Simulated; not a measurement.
## Where V_O puts its levels in the gap of TiO2 (Pbcn)

Aim: at which Fermi levels does V_O in TiO2 (Pbcn) change its charge? The model is a cell of 96 host atoms with 1 O taken out.

Calculated with an electronic-structure code; place-levels on r2SCAN runs: charge-transition levels and formation energies with image-charge correction and potential alignment at the atomic sites; PAW set soft_1.

## Step 1: Set-up

The cell holds 95 atoms: 32 Ti and 63 O. Cell: a = 9.092 Å, b = 11.028 Å, c = 9.789 Å, α = 90.0°, β = 90.0°, γ = 90.0°. It derives from TiO2 (space group Pbcn). Nearest the centre at fractional (0.386, 0.559, 0.540): Ti39 at 1.87 Å, Ti75 at 1.95 Å, Ti61 at 2.10 Å, O53 at 2.58 Å, O93 at 2.66 Å, O17 at 2.76 Å, O41 at 2.76 Å, O19 at 2.77 Å.

Screening for the image-charge correction: ε∞ = (8.12, 6.56, 7.66), ε0 = (96.87, 32.60, 88.33), computed on the host (DFPT, PBEsol, on the r2SCAN cell), and a cell off the functional's own equilibrium shifts the ionic part.

The cell's shortest repeat is 9.1 Å.

## Step 2: What was run first

A transition level is the Fermi level at which two charge states cost the same, so each charge needs its own total energy, at its own relaxed structure.

Each atom starts 0.05 Å or so off its site in a random direction. Forces are taken at one point at (¼, ¼, ¼). The cell holds 1 electron more than the neutral one, with a uniform background that keeps it neutral on the whole. The electron count is odd, so at least one spin is unpaired; this run locks the moment at 1 μB.

The sampling was tested on the host first: at the k-points planned (1x1x1 shifted 0.25 0.25 0.25) its energy lies 0.000 eV an atom from the dense-mesh value, under the bound of 0.02 eV set for this test; that bounds the host's error, not the defect's.

One state's input; the others differ in charge, spin, start and seed, and in occupations where the table says so.

File qm1_M1.relax/input.yaml:

```yaml
crystal:
  lattice:
    - [4.54609618, 0.0, 0.0]
    - [0.0, 5.5138361, 0.0]
    - [0.0, 0.0, 4.89463468]
  atoms:
    - { symbol: Ti, position: [0.5, 0.67581836, 0.75] }
    - { symbol: Ti, position: [0.0, 0.82418164, 0.25] }
    - { symbol: Ti, position: [0.5, 0.32418164, 0.25] }
    - { symbol: Ti, position: [0.0, 0.17581836, 0.75] }
    - { symbol: O, position: [0.72887088, 0.61816112, 0.08083329] }
    - { symbol: O, position: [0.22887088, 0.88183888, 0.91916671] }
    - { symbol: O, position: [0.77112912, 0.88183888, 0.58083329] }
    - { symbol: O, position: [0.27112912, 0.61816112, 0.41916671] }
    - { symbol: O, position: [0.72887088, 0.38183888, 0.58083329] }
    - { symbol: O, position: [0.22887088, 0.11816112, 0.41916671] }
    - { symbol: O, position: [0.77112912, 0.11816112, 0.08083329] }
    - { symbol: O, position: [0.27112912, 0.38183888, 0.91916671] }
  supercell: [2, 2, 2]
  defects: [{ vacancy: 46 }]
total_charge: -1
basis:
  ecutwfc: 500
  xc_grid: 2
hamiltonian:
  xc: r2scan
  pseudopotentials: { kind: paw, paw: { folder: soft_1 } }
kpoints:
  mp_grid: { grid: [1, 1, 1], shift: [0.25, 0.25, 0.25] }
magnetization:
  spin_polarized: true
  initial_magnetization: 1
  spin_locking: { lock_magnetization: hard }
scf:
  occupations: { method: fixed }
  max_iter: 100
output:
  forces: true
  charged_corrections: { epsilon: [8.12, 6.56, 7.66], static_epsilon: [96.87, 32.6, 88.33] }
relax:
  f_tol: 0.02
  max_steps: 80
  random_displacement: { amplitude: 0.05, seed: 3489 }
checkpoint:
  write: "../qm1_M1.relax.run"
  compress: false
  write_wavefunctions: true
  write_every: 100000
```

Launch:

```console
> dft run input.yaml --threads 8 --pin off --max-ram 15073MiB --backend cpu --events-out ev --progress --plain --runs-dir out
```

Defect states can disperse in a cell of this size, so the energy is taken again at a 2×2×2 shifted mesh, on the relaxed structure.

The run of this state that the levels use, under r2SCAN:

File qm1_M1.point/input.yaml:

```yaml
crystal:
  checkpoint: "../qm1_M1.relax.run"
  host: checkpoint
total_charge: -1
basis:
  ecutwfc: 500
  xc_grid: 2
hamiltonian:
  xc: r2scan
  pseudopotentials: { kind: paw, paw: { folder: soft_1 } }
kpoints:
  mp_grid: { grid: [2, 2, 2], shift: [0.5, 0.5, 0.5] }
magnetization:
  spin_polarized: true
  initial_magnetization: 1
  spin_locking: { lock_magnetization: hard }
scf:
  occupations: { method: fermi_dirac, width: 0.01 }
  max_iter: 100
output:
  forces: true
  eigenvalues: true
  charged_corrections:
    epsilon: [8.12, 6.56, 7.66]
    static_epsilon: [96.87, 32.6, 88.33]
    defect_position: [0.385565, 0.559081, 0.540417]
  eigenstates: { localisation: true }
  populations: true
  efg: {}
checkpoint:
  read: "../qm1_M1.relax.run"
  write: "../qm1_M1.point.run"
  compress: false
  write_wavefunctions: false
  write_every: 100000
```

Relaxations under r2SCAN at one point at (¼, ¼, ¼); times on 8 threads of Arm Neoverse V2, shared host:

```csv
charge,moment (μB),occupations,outcome,steps,largest displacement against the far atoms (Å),time
−1,1,fixed,converged,11,0.29,13 min
0,0,fixed,converged,11,0.35,5 min
+1,1,fixed,converged,11,0.40,10 min
+2,0,fixed,converged,6,0.43,2.6 min
0,2,fixed,converged,20,0.40,20 min
```

Single points under r2SCAN at a 2×2×2 shifted mesh; times on 8 threads of Arm Neoverse V2, shared host:

```csv
charge,moment (μB),occupations,outcome,time
−1,1,fermi-dirac,converged,6.9 min
0,0,fermi-dirac,converged,2.4 min
+1,1,fermi-dirac,converged,5.6 min
+2,0,fermi-dirac,converged,2 min
0,2,fermi-dirac,converged,6.1 min
```

Distances (Å) from the ideal centre to the nearest atoms after relaxation with r2SCAN:

```csv
charge,moment (μB),1.,2.,3.,4.,5.,6.
−1,1,Ti 2.06,Ti 2.15,Ti 2.16,O 2.57,O 2.57,O 2.69
0,0,Ti 2.07,Ti 2.15,Ti 2.21,O 2.56,O 2.57,O 2.69
0,2,Ti 2.14,Ti 2.24,Ti 2.26,O 2.54,O 2.55,O 2.70
+1,1,Ti 2.14,Ti 2.23,Ti 2.26,O 2.53,O 2.54,O 2.69
+2,0,Ti 2.25,Ti 2.29,Ti 2.30,O 2.48,O 2.50,O 2.69
```

## Step 3: place-levels, r2SCAN

A charged cell interacts with its images and the background, and its potential has another zero than the host's. place-levels removes the first by a point-charge model, screened by the static dielectric constant since the ions have relaxed around the charge, and the second by comparing potentials at atoms far from the defect.

The host is a run of the defect-free crystal in the same cutoffs, grids and k-points, so that basis and sampling errors cancel in part in the differences. Its band edges come from a run of the primitive cell that searches the zone for them. The host is run in a cell of 24 atoms on a matching mesh. Chemical potentials are energies per atom of O (O2 molecule), run with the same functional and cutoff.

File levels.point.yaml:

```yaml
host:
  run: host.point.run
  levels_from: { run: edges.point.run }
states: [qm1_M1.point.run, q0.point.run, qp1_M1.point.run, qp2.point.run, q0_M2.point.run]
geometry_from:
  qm1_M1.point.run: qm1_M1.relax.run
  q0.point.run: q0.relax.run
  qp1_M1.point.run: qp1_M1.relax.run
  qp2.point.run: qp2.relax.run
  q0_M2.point.run: q0_M2.relax.run
  host.point.run: host.relax.run
chemical_potentials:
  O:
    energy: -565.989614
    dataset: <sha256 of the dataset>
epsilon: [8.12, 6.56, 7.66]
static_epsilon: [96.87, 32.6, 88.33]
vertical:
  - { from: qm1_M1.point.run, to: qm1_M1.point_neutral.run }
  - { from: qp1_M1.point.run, to: qp1_M1.point_neutral.run }
  - { from: qp2.point.run, to: qp2.point_neutral.run }
```

Launch:

```console
> dft place-levels levels.point.yaml -- --threads 8 --pin off --max-ram 15073MiB
```

Numbers of over 12 decimals in the logs are rounded to 6 here.

Output:

```text
[... repeated set-up lines and file paths are left out, and long positions are rounded to six places ...]
(+2/+1) 3.024 eV above the valence edge, 0.022 eV under the conduction edge
(+1/0) 3.029 eV above the valence edge, 0.017 eV under the conduction edge
(0/-1) 3.140 eV above the valence edge, in the conduction band
formation energy of charge +2: -0.349 eV with the Fermi level at the valence edge
formation energy of charge +1: +2.675 eV with the Fermi level at the valence edge
formation energy of charge 0: +5.704 eV with the Fermi level at the valence edge
formation energy of charge -1: +8.845 eV with the Fermi level at the valence edge
vertical -1 to 0: no energy, since no alignment is typed
  the change from vertical[0].from (qm1_M1.point.run) to vertical[0].to (qm1_M1.point_neutral.run): by its potential at epsilon [8.12, 6.56, 7.66] it stands at 0.123 0.703 0.627, with an rms radius of about 4.8 Å (2.8 3.1 2.6 Å across the planes of the cell's [...]
vertical +1 to 0: no energy, since no alignment is typed
  the change from vertical[1].from (qp1_M1.point.run) to vertical[1].to (qp1_M1.point_neutral.run): by its potential at epsilon [8.12, 6.56, 7.66] it stands at 0.310 0.402 0.668, with an rms radius of about 6.0 Å (3.4 3.6 3.3 Å across the planes of the cell's [...]
vertical +2 to 0: no energy, since no alignment is typed
  the change from vertical[2].from (qp2.point.run) to vertical[2].to (qp2.point_neutral.run): by its potential at epsilon [8.12, 6.56, 7.66] it is spread over the cell along a vector, with an rms radius of about 7.4 Å (4.4 4.2 4.3 Å across the planes of the [...]
  edges by r2scan of host.levels_from (edges.point.run), its mesh sampled to repeats of 27.28 Å (the valence edge +0.137 eV and the conduction edge -0.074 eV from those of the host's own run), gap 3.046 eV; the host is sampled to repeats of 26.72 Å
  the defect's cells are sampled to repeats of 26.72 Å, like sampling
  charge +2: -116133.3991 eV with its correction of -0.119 eV, at epsilon [96.87, 32.6, 88.33], aligned at sites: -0.1102 eV, mean over 63 atomic sites at or beyond 4.55 Å from the defect at [0.3856, 0.5591, 0.5404], with +0.000000 for the charge's moments [...]
  charge +1: -116121.7760 eV with its correction of -0.059 eV, at epsilon [96.87, 32.6, 88.33], aligned at sites: -0.0841 eV, mean over 63 atomic sites at or beyond 4.55 Å from the defect at [0.3856, 0.5591, 0.5404], with +0.000000 for the charge's moments [...]
  charge 0: +0.000 eV for its dipole among its images, +0.000 omitted
  charge -1: -116098.4082 eV with its correction of +0.032 eV, at epsilon [96.87, 32.6, 88.33], aligned at sites: -0.0064 eV, mean over 63 atomic sites at or beyond 4.55 Å from the defect at [0.3856, 0.5591, 0.5404], with +0.000000 for the charge's moments [...]
  states[0] (qm1_M1.point.run): levels filled in part (TS 0.003 eV): its energy is of no whole electron's
  charge 0: states[1] (q0.point.run) stands 0.086 eV higher, with a moment of 0.00 μB against 2.00
  of states[3] (qp2.point.run): it parts from the run at its places by a charge that spreads by about 4.4 Å along one vector (1.6 Å or more is wide), by its potential at epsilon [8.12, 6.56, 7.66], taken for that of held ions (one typed too small widens it), [...]
  of states[2] (qp1_M1.point.run): it parts from the run at its places by a charge that spreads by about 3.4 Å along one vector (1.6 Å or more is wide), by its potential at epsilon [8.12, 6.56, 7.66], taken for that of held ions (one typed too small widens [...]
  of states[4] (q0_M2.point.run): its moments differ from the host's by 2.1 Bohr magnetons in all (their sizes sum to 2.1), and by over 0.25 at 3 of the sites, 1 far from the defect: check that it is in the host's magnetic order and in its lowest state; [...]
  of states[0] (qm1_M1.point.run): it parts from the run at its places by a charge that spreads by about 2.8 Å along one vector (1.6 Å or more is wide), by its potential at epsilon [8.12, 6.56, 7.66], taken for that of held ions (one typed too small widens [...]
  vertical[0].from (qm1_M1.point.run): levels filled in part (TS 0.003 eV): its energy is of no whole electron's
  of vertical[0].from (qm1_M1.point.run): its displacements don't fall off away from the defect: farther atoms stand 0.012 Å off the host's places. [...]
  of vertical[0].to (qm1_M1.point_neutral.run): its displacements don't fall off away from the defect: farther atoms stand 0.012 Å off the host's places. [...]
  of vertical[1].from (qp1_M1.point.run): its displacements don't fall off away from the defect: farther atoms stand 0.016 Å off the host's places. [...]
  vertical[1].to (qp1_M1.point_neutral.run): levels filled in part (TS 0.006 eV): its energy is of no whole electron's
  of vertical[1].to (qp1_M1.point_neutral.run): its displacements don't fall off away from the defect: farther atoms stand 0.016 Å off the host's places. [...]
  of vertical[2].from (qp2.point.run): its displacements don't fall off away from the defect: farther atoms stand 0.02 Å off the host's places. [...]
  vertical[2].to (qp2.point_neutral.run): levels filled in part (TS 0.026 eV): its energy is of no whole electron's
  of vertical[2].to (qp2.point_neutral.run): its displacements don't fall off away from the defect: farther atoms stand 0.02 Å off the host's places. [...]
```

Run time: 0.58 s. Hardware: 8 threads of Arm Neoverse V2, shared host.

Under r2SCAN the gap is 3.05 eV, (+2/+1) 3.02, (+1/0) 3.03, (0/−1) 3.14 (outside the gap) eV.

Levels between the charges placed, in eV above the valence top:

```csv
,gap (eV),(+2/+1),(+1/0),(0/−1)
r2SCAN,3.05,3.02,3.03,3.14
```

Corrections by state:

```csv
charge,moment (μB),image terms and alignment (eV),band filling (eV),ε used,"over the lowest of its charge, as the program ranks them, band filling apart (eV)"
+2,0.0,-0.119,-,"principal values (32.60, 88.33, 96.87)",0.000
+1,1.0,-0.059,-,"principal values (32.60, 88.33, 96.87)",0.000
0,2.0,0.000,-,-,0.000
−1,1.0,0.032,-,"principal values (32.60, 88.33, 96.87)",0.000
0,0.0,0.000,-,-,0.086
```

The charged structures listed were also run neutral, and place-levels reads from each pair, by the potential or the spins, how wide the charge is by which they differ; that can be the carrier of either run.

```csv
charge,rms radius (Å),spread where it is widest against the cell (Å),wide from (Å),reading
+2,7.4,4.39,1.57,wide
+1,6.0,3.44,1.57,wide
−1,4.8,2.76,1.57,wide
```

The neutral runs of these pairs need not share the spin of the lowest neutral state, and very wide values only mean spread over the cell.

From the program's caveats on the states, each cut to its opening words:

- charge +2: it parts from the run at its places by a charge that spreads by about 4.4 Å along one vector (1.6 Å or more is wide), by its potential at epsilon [8.12, 6.56, [...]
- charge +2: its alignment with the host at atomic sites is doubtful: the mean over the far sites moves by +0.0585 eV from their farther parts to their nearer, more than [...]
- charge +2, 0 (2 μB): its displacements don't fall off away from the defect: farther atoms stand 0.02 Å off the host's places
- charge +1 (1 μB): it parts from the run at its places by a charge that spreads by about 3.4 Å along one vector (1.6 Å or more is wide), by its potential at epsilon [8.12, 6.56, [...]
- charge +1 (1 μB): its displacements don't fall off away from the defect: farther atoms stand 0.016 Å off the host's places
- charge +1 (1 μB), 0 (2 μB), −1 (1 μB): flagged: stability check not made
- charge 0 (2 μB): its moments differ from the host's by 2.1 Bohr magnetons in all (their sizes sum to 2.1), and by over 0.25 at 3 of the sites, 1 far from the defect: check that [...]
- charge −1 (1 μB): it parts from the run at its places by a charge that spreads by about 2.8 Å along one vector (1.6 Å or more is wide), by its potential at epsilon [8.12, 6.56, [...]
- charge −1 (1 μB): its displacements don't fall off away from the defect: farther atoms stand 0.012 Å off the host's places

Chemical potentials of the elements' reference phases, run alike. Formation energy by charge state (elemental references; gap 3.05 eV):

```csv
charge,at valence top (eV),at conduction bottom (eV),correction included (eV)
+2,-0.35,5.74,-0.12
+1,2.68,5.72,-0.06
0,5.70,5.70,0.00
−1,8.84,5.80,0.03
```

Fermi level (eV), lowest formation energy (eV) and a bar from the least value:
```
     0.00      -0.35 
     0.28       0.20 ###
     0.55       0.76 #####
     0.83       1.31 ########
     1.11       1.86 ###########
     1.38       2.42 ##############
     1.66       2.98 ################
     1.94       3.53 ###################
     2.22       4.08 ######################
     2.49       4.64 #########################
     2.77       5.19 ###########################
     3.05       5.70 ##############################
```

(Continued in part 2 of 2.)

[Logs are printed without paths, hosts, clocks, repeated set-up lines and the standing remarks that a program may print on its own settings, such as how far it seeks lower states.]

[Hosts, paths, dates, database ids (printed as entryN), source tags and the programs' standing remarks are cut or masked in the printed files.]

[Where a table of states has a column of steps, it counts the stored structures, which are thinned; the runs took as many ionic steps or more.]

[A defect's name tells the site on which it was built; relaxed atoms can leave that site.]

[For some hosts the program warned that the k-mesh of the response run may be too coarse for force constants and the static dielectric constant; such warnings are not shown here.]
